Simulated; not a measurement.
## V_Ga (0) in a 80-atom cell of Ga2O3 (R-3c)

How does the lattice of Ga2O3 (R-3c) respond to V_Ga at charge 0, and which states lie at the filling edge? The model is a cell of 80 host atoms with 1 Ga taken out.

Method: plane-wave PAW DFT, PBEsol; relaxation and single points of a defect supercell.

### Step 1. The structure

The cell holds 79 atoms: 31 Ga and 48 O. Its edges and angles: a = 10.665 Å, b = 10.665 Å, c = 10.665 Å, α = 55.9°, β = 55.9°, γ = 55.9°. It derives from Ga2O3 (space group R-3c). Nearest the centre at fractional (0.572, 0.572, 0.572): O57 at 1.93 Å, O35 at 1.93 Å, O66 at 1.93 Å, O68 at 2.08 Å, O39 at 2.08 Å, O60 at 2.08 Å, Ga73 at 2.84 Å, Ga11 at 2.95 Å.

Structure file:

```xyz
79
Lattice="5.0010 2.8873 8.9658 -5.0010 2.8873 8.9658 0.0000 -5.7747 8.9658" Properties=species:S:1:pos:R:3 pbc="T T T"
Ga    0.0000    0.0000   11.5084
Ga    0.0000    0.0000    8.6647
Ga    0.0000    0.0000    1.9403
Ga    0.0000    0.0000    4.7840
O     0.7571    1.5760    5.6036
O     0.9863   -1.4437    5.6036
O    -1.7434   -0.1323    5.6036
O    -0.7571   -1.5760    7.8451
O     1.7434    0.1323    7.8451
O    -0.9863    1.4437    7.8451
Ga    0.0000   -2.8873   15.9913
Ga    0.0000   -2.8873   13.1476
Ga    0.0000   -2.8873    6.4232
Ga    0.0000   -2.8873    9.2670
O     0.7571   -1.3114   10.0866
O     0.9863   -4.3310   10.0866
O    -1.7434   -3.0197   10.0866
O    -0.7571   -4.4633   12.3280
O     1.7434   -2.7550   12.3280
O    -0.9863   -1.4437   12.3280
Ga   -2.5005    1.4437   15.9913
Ga   -2.5005    1.4437   13.1476
Ga   -2.5005    1.4437    6.4232
Ga   -2.5005    1.4437    9.2670
O    -1.7434    3.0197   10.0866
O    -1.5142    0.0000   10.0866
O    -4.2439    1.3114   10.0866
O    -3.2576   -0.1323   12.3280
O    -0.7571    1.5760   12.3280
O    -3.4868    2.8873   12.3280
Ga   -2.5005   -1.4437   20.4742
Ga   -2.5005   -1.4437   17.6305
Ga   -2.5005   -1.4437   10.9061
Ga   -2.5005   -1.4437   13.7499
O    -1.7434    0.1323   14.5695
O    -1.5142   -2.8873   14.5695
O    -4.2439   -1.5760   14.5695
O    -3.2576   -3.0197   16.8109
O    -0.7571   -1.3114   16.8109
O    -3.4868    0.0000   16.8109
Ga    2.5005    1.4437   15.9913
Ga    2.5005    1.4437   13.1476
Ga    2.5005    1.4437    6.4232
Ga    2.5005    1.4437    9.2670
O     3.2576    3.0197   10.0866
O     3.4868    0.0000   10.0866
O     0.7571    1.3114   10.0866
O     1.7434   -0.1323   12.3280
O     4.2439    1.5760   12.3280
O     1.5142    2.8873   12.3280
Ga    2.5005   -1.4437   20.4742
Ga    2.5005   -1.4437   17.6305
Ga    2.5005   -1.4437   10.9061
Ga    2.5005   -1.4437   13.7499
O     3.2576    0.1323   14.5695
O     3.4868   -2.8873   14.5695
O     0.7571   -1.5760   14.5695
O     1.7434   -3.0197   16.8109
O     4.2439   -1.3114   16.8109
O     1.5142    0.0000   16.8109
Ga    0.0000    2.8873   20.4742
Ga    0.0000    2.8873   17.6305
Ga    0.0000    2.8873   10.9061
Ga    0.0000    2.8873   13.7499
O     0.7571    4.4633   14.5695
O     0.9863    1.4437   14.5695
O    -1.7434    2.7550   14.5695
O    -0.7571    1.3114   16.8109
O     1.7434    3.0197   16.8109
O    -0.9863    4.3310   16.8109
Ga    0.0000    0.0000   24.9572
Ga    0.0000    0.0000   22.1134
Ga    0.0000    0.0000   18.2328
O     0.7571    1.5760   19.0524
O     0.9863   -1.4437   19.0524
O    -1.7434   -0.1323   19.0524
O    -0.7571   -1.5760   21.2938
O     1.7434    0.1323   21.2938
O    -0.9863    1.4437   21.2938
```

Screening for the image-charge correction: ε∞ = (4.48, 4.48, 4.34), ε0 = (13.08, 13.08, 18.82), from a response run on this crystal (DFPT, PBEsol) at that run's own cell.

The cell's shortest repeat is 10.0 Å.

The run is spin-polarised, with the moment locked to 1 μB.

### Step 2. Relaxation, PBEsol

Random displacements of about 0.05 Å break the site symmetry at the start, so that the relaxation can reach a distorted minimum if there is one. Forces are taken at one point at (¼, ¼, ¼). The electron count is odd, so at least one spin is unpaired; this run locks the moment at 1 μB.

q0_M1.relax/input.yaml

```yaml
crystal:
  lattice:
    - [2.50051634, 1.4436738, 4.48291352]
    - [-2.50051634, 1.4436738, 4.48291352]
    - [0.0, -2.88734754, 4.48291354]
  atoms:
    - { symbol: Ga, position: [0.85572467, 0.85572467, 0.85572467] }
    - { symbol: Ga, position: [0.64427533, 0.64427533, 0.64427533] }
    - { symbol: Ga, position: [0.14427533, 0.14427533, 0.14427533] }
    - { symbol: Ga, position: [0.35572467, 0.35572467, 0.35572467] }
    - { symbol: O, position: [0.75, 0.4472156, 0.0527844] }
    - { symbol: O, position: [0.4472156, 0.0527844, 0.75] }
    - { symbol: O, position: [0.0527844, 0.75, 0.4472156] }
    - { symbol: O, position: [0.25, 0.5527844, 0.9472156] }
    - { symbol: O, position: [0.9472156, 0.25, 0.5527844] }
    - { symbol: O, position: [0.5527844, 0.9472156, 0.25] }
  supercell: [2, 2, 2]
  defects: [{ vacancy: 72 }]
basis:
  ecutwfc: 420
  xc_grid: 2
hamiltonian:
  xc: pbesol
  pseudopotentials: { kind: paw, paw: { folder: soft_1 }, xc_functional: pbe }
kpoints:
  mp_grid: { grid: [1, 1, 1], shift: [0.25, 0.25, 0.25] }
magnetization:
  spin_polarized: true
  initial_magnetization: 1
  spin_locking: { lock_magnetization: hard }
scf:
  occupations: { method: fixed }
  max_iter: 60
output:
  forces: true
  charged_corrections:
    epsilon: [4.48, 4.48, 4.34]
    static_epsilon: [13.08, 13.08, 18.82]
relax:
  f_tol: 0.02
  max_steps: 80
  random_displacement: { amplitude: 0.05, seed: 4987 }
checkpoint:
  write: "../q0_M1.relax.run"
  compress: false
  write_wavefunctions: true
  write_every: 100000
```

Started as:

```bash
$ dft run input.yaml --threads 8 --pin off --max-ram 15073MiB --backend cpu --events-out ev --progress --plain --runs-dir out
```

Numbers of over 12 decimals in the logs are rounded to 6 here.

Log:

```text
[... repeated set-up lines and file paths are left out, and long positions are rounded to six places ...]
Engine: dft, aarch64-unknown-linux-gnu
Pseudopotentials: kind: paw
Pseudopotential: Ga, paw, valence charge 13, recommended cutoff 420 eV (normal), soft_1/Ga.paw
Pseudopotential: O, paw, valence charge 6, recommended cutoff 420 eV (normal), soft_1/O.paw
Functional definition: PBEsol
  exchange = pbesol_x
  correlation = pbesol_c
Crystal: 79 atoms, lattice volume = 776.784 Å³
Basis set: ecut = 420 eV, 15215 PW (Γ), exchange–correlation on 144×144×144 points (8 copies of the dense FFT grid, shifted against one another)
Bands: 425, of which v1, the nominal top of the filled ones, is band 346 counted from 1 (345 counted from 0)
Symmetry: 1 space group operations
k-points: 1
Non-local potential: Ga, projectors of the file, l = 0: 2, l = 1: 2, l = 2: 3, l = 3: 1
Non-local potential: O, projectors of the file, l = 0: 2, l = 1: 2, l = 2: 1
PAW form: soft (Blöchl's): semilocal exchange-correlation on the pseudo side does not see the compensation charge
PAW frozen core: Ga, regenerated for the run's functional, and the local potential with it (the file was generated under x = pbe(κ = 0.804, μ = 0.219515), c = pbe(β = 0.066725))
PAW frozen core: O, regenerated for the run's functional, and the local potential with it (the file was generated under x = pbe(κ = 0.804, μ = 0.219515), c = pbe(β = 0.066725))
PAW one-centre angular grid: Ga, 590 points (default); XC on 64 Gauss nodes
PAW one-centre angular grid: O, 110 points (default); XC on 64 Gauss nodes
Initial density: superposition of atomic densities (chi_scale 0.1, normalization cell, long waves kept (reshape's long-wave potential 0.45 eV rms))
Starting moments: Σ|m| = 1 μB on 79 of 79 sites
Initial wavefunctions: pseudopotential atomic-orbital guess
Functional: x = pbesol(κ = 0.804, μ = 0.123457), c = pbesol(β = 0.046)
SCF iter   1: F=—  HF=-142996.846777 eV  |F-HF|=—  |Δ(HF+E_count)|=         —  Δρ=6.54e-2 (↑6.06e-2 ↓6.54e-2)  dr2=6.45e1  dr2_m=3.67e-1  M=1.000 μB ∫|m|=1.062 μB  β_m=0.30  ethr=3.10e-3  ⟨swp⟩=4.0  Hψ=2338  notcnv=0  defer=150
preconditioner: auto → Resta (q_TF=auto, 2.676 Å⁻¹)  ε∞=4.5  [insulator: Δε(μ)=0.177 eV  Ē_g=18.837 eV  n_scr=264 (ndim 8)  ℏωp=35.0 eV  f_vac=0.002  ε∞_Penn≈4.5]
spin=Collinear: Resta preconditioning applied to the charge; magnetization (m = ρ↑ − ρ↓) channel mixes plain (no charge-response kernel on spin).
SCF iter   2: F=—  HF=-142988.493555 eV  |F-HF|=—  |Δ(HF+E_count)|=    8.35e0  Δρ=4.99e-2 (↑4.36e-2 ↓4.99e-2)  dr2=4.57e1  dr2_m=2.89e-1  M=1.000 μB ∫|m|=1.071 μB  β_m=0.42  ethr=3.10e-3  ⟨swp⟩=2.0  Hψ=1535  notcnv=0  defer=155
SCF iter   3: F=—  HF=-142984.759181 eV  |F-HF|=—  |Δ(HF+E_count)|=    3.73e0  Δρ=3.71e-2 (↑3.11e-2 ↓3.71e-2)  dr2=2.86e1  dr2_m=3.32e-1  M=1.000 μB ∫|m|=1.117 μB  β_m=0.45  ethr=3.10e-3  ⟨swp⟩=3.0  Hψ=1530  notcnv=0  defer=155
SCF iter   4: F=—  HF=-142979.606615 eV  |F-HF|=—  |Δ(HF+E_count)|=    5.15e0  Δρ=2.18e-2 (↑1.61e-2 ↓2.18e-2)  dr2=1.22e1  dr2_m=2.51e-1  M=1.000 μB ∫|m|=1.433 μB  β_m=0.53  ethr=3.10e-3  ⟨swp⟩=2.0  Hψ=723  notcnv=0  defer=155
SCF iter   5: F=—  HF=-142980.870648 eV  |F-HF|=—  |Δ(HF+E_count)|=    1.26e0  Δρ=3.58e-2 (↑2.42e-2 ↓3.58e-2)  dr2=4.09e1  dr2_m=6.04e-1  M=1.000 μB ∫|m|=1.191 μB  β_m=0.39  ethr=1.76e-3  ⟨swp⟩=3.0  Hψ=1527  notcnv=0  defer=155  recentre
SCF iter   6: F=—  HF=-142978.901375 eV  |F-HF|=—  |Δ(HF+E_count)|=    1.97e0  Δρ=2.07e-2 (↑1.42e-2 ↓2.07e-2)  dr2=1.01e1  dr2_m=6.63e-1  M=1.000 μB ∫|m|=2.171 μB  β_m=0.30  ethr=1.76e-3  ⟨swp⟩=2.0  Hψ=1306  notcnv=0  defer=155
SCF iter   7: F=—  HF=-142978.374133 eV  |F-HF|=—  |Δ(HF+E_count)|=   5.27e-1  Δρ=1.07e-2 (↑8.50e-3 ↓1.07e-2)  dr2=2.21e0  dr2_m=1.90e-1  M=1.000 μB ∫|m|=1.802 μB  β_m=0.35  ethr=1.46e-3  ⟨swp⟩=2.0  Hψ=927  notcnv=0  defer=152
SCF iter   8: F=—  HF=-142978.334056 eV  |F-HF|=—  |Δ(HF+E_count)|=   4.01e-2  Δρ=1.43e-2 (↑5.84e-3 ↓1.43e-2)  dr2=2.60e0  dr2_m=3.92e-1  M=1.000 μB ∫|m|=2.178 μB  β_m=0.43  ethr=3.20e-4  ⟨swp⟩=2.0  Hψ=1017  notcnv=0  defer=154
SCF iter   9: F=—  HF=-142978.523890 eV  |F-HF|=—  |Δ(HF+E_count)|=   1.90e-1  Δρ=1.59e-2 (↑1.41e-2 ↓1.59e-2)  dr2=7.92e0  dr2_m=1.16e-1  M=1.000 μB ∫|m|=1.536 μB  β_m=0.17  ethr=3.20e-4  ⟨swp⟩=2.0  Hψ=1310  notcnv=0  defer=155  recentre
SCF iter  10: F=—  HF=-142978.348163 eV  |F-HF|=—  |Δ(HF+E_count)|=   1.76e-1  Δρ=9.41e-3 (↑6.78e-3 ↓9.41e-3)  dr2=7.56e-1  dr2_m=3.03e-1  M=1.000 μB ∫|m|=2.350 μB  β_m=0.26  ethr=3.20e-4  ⟨swp⟩=2.0  Hψ=827  notcnv=0  defer=155
SCF iter  11: F=—  HF=-142978.425867 eV  |F-HF|=—  |Δ(HF+E_count)|=   7.77e-2  Δρ=7.11e-3 (↑6.84e-3 ↓7.11e-3)  dr2=1.16e0  dr2_m=1.52e-1  M=1.000 μB ∫|m|=2.355 μB  β_m=0.10  ethr=1.09e-4  ⟨swp⟩=2.0  Hψ=1309  notcnv=0  defer=155
SCF iter  12: F=—  HF=-142978.464671 eV  |F-HF|=—  |Δ(HF+E_count)|=   3.88e-2  Δρ=1.14e-2 (↑4.93e-3 ↓1.14e-2)  dr2=1.82e0  dr2_m=2.24e-1  M=1.000 μB ∫|m|=2.428 μB  β_m=0.20  ethr=1.09e-4  ⟨swp⟩=2.0  Hψ=1418  notcnv=0  defer=155
SCF iter  13: F=—  HF=-142978.500021 eV  |F-HF|=—  |Δ(HF+E_count)|=   3.53e-2  Δρ=1.18e-2 (↑4.10e-3 ↓1.18e-2)  dr2=1.26e0  dr2_m=3.13e-1  M=1.000 μB ∫|m|=2.716 μB  β_m=0.29  ethr=1.09e-4  ⟨swp⟩=2.0  Hψ=818  notcnv=0  defer=154
SCF iter  14: F=—  HF=-142978.493961 eV  |F-HF|=—  |Δ(HF+E_count)|=   6.06e-3  Δρ=7.13e-3 (↑3.38e-3 ↓7.13e-3)  dr2=4.75e-1  dr2_m=1.23e-1  M=1.000 μB ∫|m|=2.704 μB  β_m=0.40  ethr=1.09e-4  ⟨swp⟩=2.0  Hψ=703  notcnv=0  defer=150
SCF iter  15: F=—  HF=-142978.500963 eV  |F-HF|=—  |Δ(HF+E_count)|=   7.00e-3  Δρ=5.77e-3 (↑3.30e-3 ↓5.77e-3)  dr2=4.40e-1  dr2_m=7.70e-2  M=1.000 μB ∫|m|=2.784 μB  β_m=0.44  ethr=6.88e-5  ⟨swp⟩=2.0  Hψ=707  notcnv=0  defer=152
SCF iter  16: F=—  HF=-142978.533655 eV  |F-HF|=—  |Δ(HF+E_count)|=   3.27e-2  Δρ=7.31e-3 (↑7.31e-3 ↓6.20e-3)  dr2=1.52e0  dr2_m=8.98e-2  M=1.000 μB ∫|m|=2.673 μB  β_m=0.25  ethr=6.37e-5  ⟨swp⟩=2.5  Hψ=1307  notcnv=0  defer=155  recentre
SCF iter  17: F=—  HF=-142978.489327 eV  |F-HF|=—  |Δ(HF+E_count)|=   4.43e-2  Δρ=2.31e-3 (↑1.81e-3 ↓2.31e-3)  dr2=3.45e-2  dr2_m=2.08e-2  M=1.000 μB ∫|m|=2.777 μB  β_m=0.57  ethr=6.37e-5  ⟨swp⟩=2.0  Hψ=1122  notcnv=0  defer=155
SCF iter  18: F=—  HF=-142978.565256 eV  |F-HF|=—  |Δ(HF+E_count)|=   7.59e-2  Δρ=1.59e-2 (↑2.24e-3 ↓1.59e-2)  dr2=2.27e0  dr2_m=4.67e-1  M=1.000 μB ∫|m|=2.894 μB  β_m=0.65  ethr=4.99e-6  ⟨swp⟩=3.0  Hψ=1458  notcnv=0  defer=155
SCF iter  19: F=—  HF=-142978.542034 eV  |F-HF|=—  |Δ(HF+E_count)|=   2.32e-2  Δρ=7.24e-3 (↑1.36e-3 ↓7.24e-3)  dr2=7.02e-1  dr2_m=7.43e-2  M=1.000 μB ∫|m|=2.849 μB  β_m=0.16  ethr=4.99e-6  ⟨swp⟩=3.0  Hψ=1428  notcnv=0  defer=155
[...]
SCF iter   2: F=—  HF=-142981.027551 eV  |F-HF|=—  |Δ(HF+E_count)|=   3.93e-2  Δρ=9.19e-3 (↑7.13e-4 ↓9.19e-3)  dr2=9.15e-1  dr2_m=1.35e-1  M=1.000 μB ∫|m|=2.960 μB  β_m=0.16  ethr=1.57e-5  ⟨swp⟩=2.0  Hψ=954  notcnv=0  defer=155  recentre
SCF iter   3: F=—  HF=-142980.988419 eV  |F-HF|=—  |Δ(HF+E_count)|=   3.91e-2  Δρ=3.41e-3 (↑2.14e-4 ↓3.41e-3)  dr2=1.23e-1  dr2_m=1.99e-2  M=1.000 μB ∫|m|=2.948 μB  β_m=0.23  ethr=1.57e-5  ⟨swp⟩=2.0  Hψ=1331  notcnv=0  defer=155
SCF iter   4: F=—  HF=-142980.987185 eV  |F-HF|=—  |Δ(HF+E_count)|=   1.23e-3  Δρ=1.03e-3 (↑2.00e-4 ↓1.03e-3)  dr2=1.16e-2  dr2_m=1.62e-3  M=1.000 μB ∫|m|=2.952 μB  β_m=0.21  ethr=1.57e-5  ⟨swp⟩=1.0  Hψ=701  notcnv=0  defer=149
SCF iter   5: F=—  HF=-142980.986944 eV  |F-HF|=—  |Δ(HF+E_count)|=   2.42e-4  Δρ=3.85e-4 (↑1.43e-4 ↓3.85e-4)  dr2=1.56e-3  dr2_m=2.25e-4  M=1.000 μB ∫|m|=2.949 μB  β_m=0.30  ethr=1.67e-6  ⟨swp⟩=1.0  Hψ=701  notcnv=0  defer=149
SCF iter   6: F=—  HF=-142980.986908 eV  |F-HF|=—  |Δ(HF+E_count)|=   3.55e-5  Δρ=6.71e-4 (↑1.10e-4 ↓6.71e-4)  dr2=4.72e-3  dr2_m=7.87e-4  M=1.000 μB ∫|m|=2.947 μB  β_m=0.30  ethr=2.25e-7  ⟨swp⟩=1.0  Hψ=701  notcnv=0  defer=149  recentre
SCF iter   7: F=—  HF=-142980.986898 eV  |F-HF|=—  |Δ(HF+E_count)|=   1.03e-5  Δρ=2.28e-4 (↑2.28e-4 ↓9.90e-5)  dr2=7.61e-4  dr2_m=8.88e-5  M=1.000 μB ∫|m|=2.949 μB  β_m=0.21  ethr=2.25e-7  ⟨swp⟩=1.0  Hψ=701  notcnv=0  defer=149
SCF iter   8: F=—  HF=-142980.986888 eV  |F-HF|=—  |Δ(HF+E_count)|=   9.90e-6  Δρ=1.88e-4 (↑1.83e-5 ↓1.88e-4)  dr2=3.74e-4  dr2_m=6.12e-5  M=1.000 μB ∫|m|=2.948 μB  β_m=0.30  ethr=1.10e-7  ⟨swp⟩=1.0  Hψ=701  notcnv=0  defer=149
SCF iter   9: F=—  HF=-142980.986923 eV  |F-HF|=—  |Δ(HF+E_count)|=   3.48e-5  Δρ=6.09e-4 (↑9.83e-6 ↓6.09e-4)  dr2=3.79e-3  dr2_m=6.54e-4  M=1.000 μB ∫|m|=2.947 μB  β_m=0.25  ethr=5.41e-8  ⟨swp⟩=1.0  Hψ=701  notcnv=0  defer=149  recentre
SCF iter  10: F=—  HF=-142980.986887 eV  |F-HF|=—  |Δ(HF+E_count)|=   3.58e-5  Δρ=2.18e-5 (↑5.79e-6 ↓2.18e-5)  dr2=5.24e-6  dr2_m=9.02e-7  M=1.000 μB ∫|m|=2.948 μB  β_m=0.31  ethr=5.41e-8  ⟨swp⟩=1.0  Hψ=701  notcnv=0  defer=149
SCF iter  11: F=—  HF=-142980.986060 eV  |F-HF|=—  |Δ(HF+E_count)|=   8.27e-4  Δρ=2.90e-5 (↑7.07e-6 ↓2.90e-5)  dr2=9.46e-6  dr2_m=1.37e-6  M=1.000 μB ∫|m|=2.948 μB  β_m=0.31  ethr=7.58e-10  ⟨swp⟩=2.0  Hψ=1341  notcnv=0  defer=149
SCF iter  12: F=—  HF=-142980.986059 eV  |F-HF|=—  |Δ(HF+E_count)|=   3.48e-7  Δρ=7.72e-6 (↑2.33e-6 ↓7.72e-6)  dr2=5.60e-7  dr2_m=1.16e-7  M=1.000 μB ∫|m|=2.948 μB  β_m=0.36  ethr=7.58e-10  ⟨swp⟩=2.0  Hψ=742  notcnv=0  defer=149
SCF iter  13: F=—  HF=-142980.986059 eV  |F-HF|=—  |Δ(HF+E_count)|=  2.04e-10  Δρ=1.04e-5 (↑1.07e-6 ↓1.04e-5)  dr2=1.03e-6  dr2_m=1.95e-7  M=1.000 μB ∫|m|=2.948 μB  β_m=0.49  ethr=8.11e-11  ⟨swp⟩=1.0  Hψ=701  notcnv=0  defer=149
SCF iter  14: F=—  HF=-142980.986059 eV  |F-HF|=—  |Δ(HF+E_count)|=   1.08e-8  Δρ=3.96e-6 (↑1.00e-6 ↓3.96e-6)  dr2=1.81e-7  dr2_m=2.77e-8  M=1.000 μB ∫|m|=2.948 μB  β_m=0.36  ethr=8.11e-11  ⟨swp⟩=1.0  Hψ=701  notcnv=0  defer=149
SCF iter  15: F=-142980.986059 eV  HF=-142980.986059 eV  |F-HF|=1.56e-8  |Δ(HF+E_count)|=   3.70e-9  Δρ=1.12e-6 (↑6.67e-7 ↓1.12e-6)  dr2=2.04e-8  dr2_m=2.38e-9  M=1.000 μB ∫|m|=2.948 μB  ethr=1.45e-11  ⟨swp⟩=3.0  Hψ=1734  notcnv=0
SCF 8 converged in 15 iterations: F = -142980.986059 eV  dr2 = 2.04e-8
relax step   8: F+E_penalty+E_count = -142980.98605918 eV  Δ(F+E_penalty+E_count) = -3.539e-4 eV  max|allowed force component| = 6.785e-3 eV/Å  Δτ_max = 0.0028 Å  (15 SCF iters, accepted)
NSCF: frozen V_eff on 1 k-points
the band table was solved once a step of the walk had ended and its energy, with any forces and stress, was formed, with the checks that follow a solve (3235 applications of the Hamiltonian). They found nothing against the state; [...]
SCF converged after 15 iterations
Stability checked in part: among states of this total moment the steps that led to this state did not find it unstable. No probe was made; neither looks for a lower state of another moment (fixed_total_moment; see scf.lower_state_search)
Magnetization: 1.0000 μB (346.0000 up, 345.0000 down)
Absolute magnetization: 2.9587 μB (∫|ρ↑−ρ↓|, with the PAW one-centre terms)
Spin contamination: 0.9748 ħ² per cell (⟨S²⟩ above its minimum at these occupations)
Per-site moments (μB) at R_I (Å): [(-9.369076373766714e-5, 0.795261), (0.000300779, 0.795809), (-6.109681154025946e-5, 0.792213), [... 76 left out ...]
Free energy (F): -142980.986059 eV
Harris-Foulkes:  -142980.986059 eV  (|F-HF|=1.56e-8)
Internal energy: -142980.986059 eV  (E = F + TS)
E sigma→0 (E₀):  -142980.986059 eV
Fermi energy:    8.674422 (↑ 8.600893, ↓ 8.674422) eV
--- Per-component energies (eV) ---
  E_band       = -293.898254
  E_kinetic    = 11580.571090
  E_local      = -52176.965440  (includes V_loc(G=0)·N_el)
  E_nonlocal   = -121.403982
  E_hartree    = 30863.405737
  E_xc         = -5300.347502
  E_vxc        = -6052.122630  (∫ρ·V_xc dr)
  E_paw        = -68368.578826  (= ΣΔE_a)
  E_vpaw       = -15250.820695  (= ΣTr[D̂ρ^β])
  E_aug_tail   = 0.031625  (compensation charges beyond the density's cutoff)
  E_ewald      = -59486.144933
  E_core_change = 28.446172  (= ΣΔE_core)
  E_smearing   = -0.000000  (= −TS)
  E_closure    = -0.000000  (closes the sum)
  Σ components = -142980.986059   (vs F -142980.986059, Δ=0.00e0)
--- Forces (eV/Å), atoms counted from 1 ---
  atom   1  Ga    -0.00061073     0.00052684    -0.00435102
  atom   2  Ga    -0.00189287     0.00151856     0.00059231
  [... 8 atoms left out ...]
  atom  11  Ga     0.00531420     0.00020762     0.00532570
  [... 9 atoms left out ...]
  atom  21  Ga     0.00455010     0.00268143     0.00275902
  [... 13 atoms left out ...]
  atom  35  O     -0.00259217    -0.00129504     0.00041379
  [... 3 atoms left out ...]
  atom  39  O     -0.00469957    -0.00324901     0.00476657
  [... 1 atom left out ...]
  atom  41  Ga     0.00233809     0.00678504     0.00225113
  [... 15 atoms left out ...]
  atom  57  O      0.00526944    -0.00073979    -0.00065172
  [... 2 atoms left out ...]
  atom  60  O     -0.00065094    -0.00515277    -0.00305068
  [... 5 atoms left out ...]
  atom  66  O      0.00043764    -0.00087629     0.00095536
  [... 1 atom left out ...]
  atom  68  O     -0.00363682     0.00477384    -0.00428706
  [... 4 atoms left out ...]
  atom  73  Ga    -0.00185293    -0.00017308    -0.00625873
  [... 6 atoms left out ...]
  max |Σ_I F_I| component: 3.63e-5 eV/Å
--- Band table (eV) ---
  k-point 0 ↑: bands = ["-10.2841", "-9.8274", "-9.5418", "-9.4896", [... 417 left out ...] "20.3518", "20.3582", "20.4377", "20.4683"]
  k-point 0 ↓: bands = ["-10.2587", "-9.7902", "-9.4856", "-9.4563", [... 417 left out ...] "20.3518", "20.3699", "20.4412", "20.4755"]
--- Relaxed structure (8 steps of the walk, 8 accepted, 0 SCFs on fresh bases) ---
  F+E_penalty+E_count = -142980.98605918 eV   max|allowed force component| = 6.785e-3 eV/Å
  atoms:
    - { symbol: Ga, position: [0.427768, 0.427353, 0.428173] }
    - { symbol: Ga, position: [0.320205, 0.322541, 0.320464] }
    [... 8 atoms left out ...]
    - { symbol: Ga, position: [0.431402, 0.437468, 0.913808] }
    [... 9 atoms left out ...]
    - { symbol: Ga, position: [0.434714, 0.919522, 0.430680] }
    [... 13 atoms left out ...]
    - { symbol: O, position: [0.355677, 0.744544, 0.522211] }
    [... 3 atoms left out ...]
    - { symbol: O, position: [0.469428, 0.633356, 0.782897] }
    [... 1 atom left out ...]
    - { symbol: Ga, position: [0.915880, 0.431081, 0.434966] }
    [... 15 atoms left out ...]
    - { symbol: O, position: [0.521029, 0.360519, 0.738453] }
    [... 2 atoms left out ...]
    - { symbol: O, position: [0.791616, 0.471628, 0.629546] }
    [... 5 atoms left out ...]
    - { symbol: O, position: [0.738750, 0.518604, 0.362460] }
    [... 1 atom left out ...]
    - { symbol: O, position: [0.631343, 0.790018, 0.469078] }
    [... 4 atoms left out ...]
    - { symbol: Ga, position: [0.673086, 0.674610, 0.673508] }
    [... 6 atoms left out ...]
```

Run time: 5.4 min. Hardware: 8 threads of Arm Neoverse V1, shared host; peak memory 4 GiB.

[end of part 1 of 2]

[Logs are printed without paths, hosts, clocks, repeated set-up lines and the standing remarks that a program may print on its own settings, such as how far it seeks lower states.]

[Hosts, paths, dates, database ids (printed as entryN), source tags and the programs' standing remarks are cut or masked in the printed files.]

[A defect's name tells the site on which it was built; relaxed atoms can leave that site.]

[For some hosts the program warned that the k-mesh of the response run may be too coarse for force constants and the static dielectric constant; such warnings are not shown here.]
